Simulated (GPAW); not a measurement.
Consider LiAl3 (Pm-3m).

```xyz
4
Lattice="3.9958 0.0000 0.0000 0.0000 3.9958 0.0000 0.0000 0.0000 3.9958" Properties=species:S:1:pos:R:3 pbc="T T T"
Al    0.0000    1.9979    1.9979
Al    1.9979    0.0000    1.9979
Al    1.9979    1.9979    0.0000
Li    0.0000    0.0000    0.0000
```

Absorber: atom 4, with 12 Al at 2.83 Å (cuboctahedral, site symmetry m-3m). Method: GPAW, LDA, excited-electron core hole (neutral cell), 8-atom cell with 5.7 Å between holes, 8×8×8 k points, dipole transitions, Gaussian full width 0.9 eV up to 4 eV, rising linearly to 3.5 eV at 25 eV.

Question: What does the Li K edge look like?

Main maxima up to 24 eV above the zero (height): 1.2 eV (0.83), 6.3 eV (1.74) and 13.7 eV (1.34). A K edge sees empty p states on the absorber. The total-energy difference is 56.80 eV. One term is added: -3.34 eV, since the hole is spin-paired here and a spin-polarised one costs that much less in the free atom (computed apart). The photon energy is then 53.46 eV. The tabulated edge of the element is 54.7 eV. The functional leaves an error in such absolute values: in the free atom LDA prices this hole 1.0 eV below PBE (computed apart), and PBE is itself good to a few eV.

The Li K spectrum (energy from the lowest empty level; intensity scaled to a mean of 1 over the first 20 eV):

| E (eV) | intensity |
| --- | --- |
| -2.0 | 0.00 |
| -1.5 | 0.00 |
| -1.0 | 0.00 |
| -0.5 | 0.11 |
| 0.0 | 0.53 |
| 0.5 | 0.80 |
| 1.0 | 0.82 |
| 1.5 | 0.79 |
| 2.0 | 0.72 |
| 2.5 | 0.80 |
| 3.0 | 0.81 |
| 3.5 | 0.81 |
| 4.0 | 0.97 |
| 4.5 | 1.15 |
| 5.0 | 1.24 |
| 5.5 | 1.46 |
| 6.0 | 1.70 |
| 6.5 | 1.72 |
| 7.0 | 1.57 |
| 7.5 | 1.41 |
| 8.0 | 1.25 |
| 8.5 | 1.14 |
| 9.0 | 1.08 |
| 9.5 | 0.99 |
| 10.0 | 0.89 |
| 10.5 | 0.83 |
| 11.0 | 0.86 |
| 11.5 | 0.93 |
| 12.0 | 1.02 |
| 12.5 | 1.14 |
| 13.0 | 1.26 |
| 13.5 | 1.33 |
| 14.0 | 1.32 |
| 14.5 | 1.24 |
| 15.0 | 1.12 |
| 15.5 | 1.01 |
| 16.0 | 0.90 |
| 16.5 | 0.80 |
| 17.0 | 0.73 |
| 17.5 | 0.67 |
| 18.0 | 0.62 |
| 18.5 | 0.56 |
| 19.0 | 0.50 |
| 19.5 | 0.44 |
| 20.0 | 0.38 |
| 20.5 | 0.34 |
| 21.0 | 0.32 |
| 21.5 | 0.31 |
| 22.0 | 0.31 |
| 22.5 | 0.32 |
| 23.0 | 0.32 |
| 23.5 | 0.33 |
| 24.0 | 0.33 |
| 24.5 | 0.33 |
| 25.0 | 0.32 |
| 25.5 | 0.32 |
| 26.0 | 0.31 |
| 26.5 | 0.30 |
| 27.0 | 0.30 |
| 27.5 | 0.30 |
| 28.0 | 0.30 |
| 28.5 | 0.32 |
| 29.0 | 0.35 |
| 29.5 | 0.40 |
| 30.0 | 0.47 |

The holes are only 5.7 Å apart, so the shape is probably not converged with cell size; no larger cell was run here. Lifetime broadening is put in by hand, and intensities beyond about 20 eV depend on it and on the partial waves; weight that the partial waves miss at high energy is lost. The structure is a computed Materials Project entry and may be a hypothetical form.

Wall times of the underlying runs (GPAW, LDA, LiAl3, k-mesh 6×6×6, cutoff 500 eV), all on 4 MPI ranks of Intel Xeon Platinum 8488C (Sapphire Rapids), shared host:

| run | atoms | spectrum's k-mesh | empty bands | core hole | wall time |
| --- | --- | --- | --- | --- | --- |
| SCF | 4 | – | – | – | 4.2 s |
| core-level spectrum | 8 | 8×8×8 | 79 | XCH | 32 s |

[Banner, clock and machine lines of the logs are left out without a mark of their own.]

[Logs are printed without paths, hosts, clocks, repeated set-up lines and the standing remarks that a program may print on its own settings, such as how far it seeks lower states.]

[Hosts, paths, dates, database ids (printed as entryN), source tags and the programs' standing remarks are cut or masked in the printed files.]

[Lists of maxima count a maximum above −3 eV only where it reaches 4 % of the highest in the window and stands out from its surroundings by 2 % of it (1.5 % where it reaches 55 %); shoulders and weaker maxima are passed over, and of the rest the first, up to two pre-edge ones and the few strongest are named.]
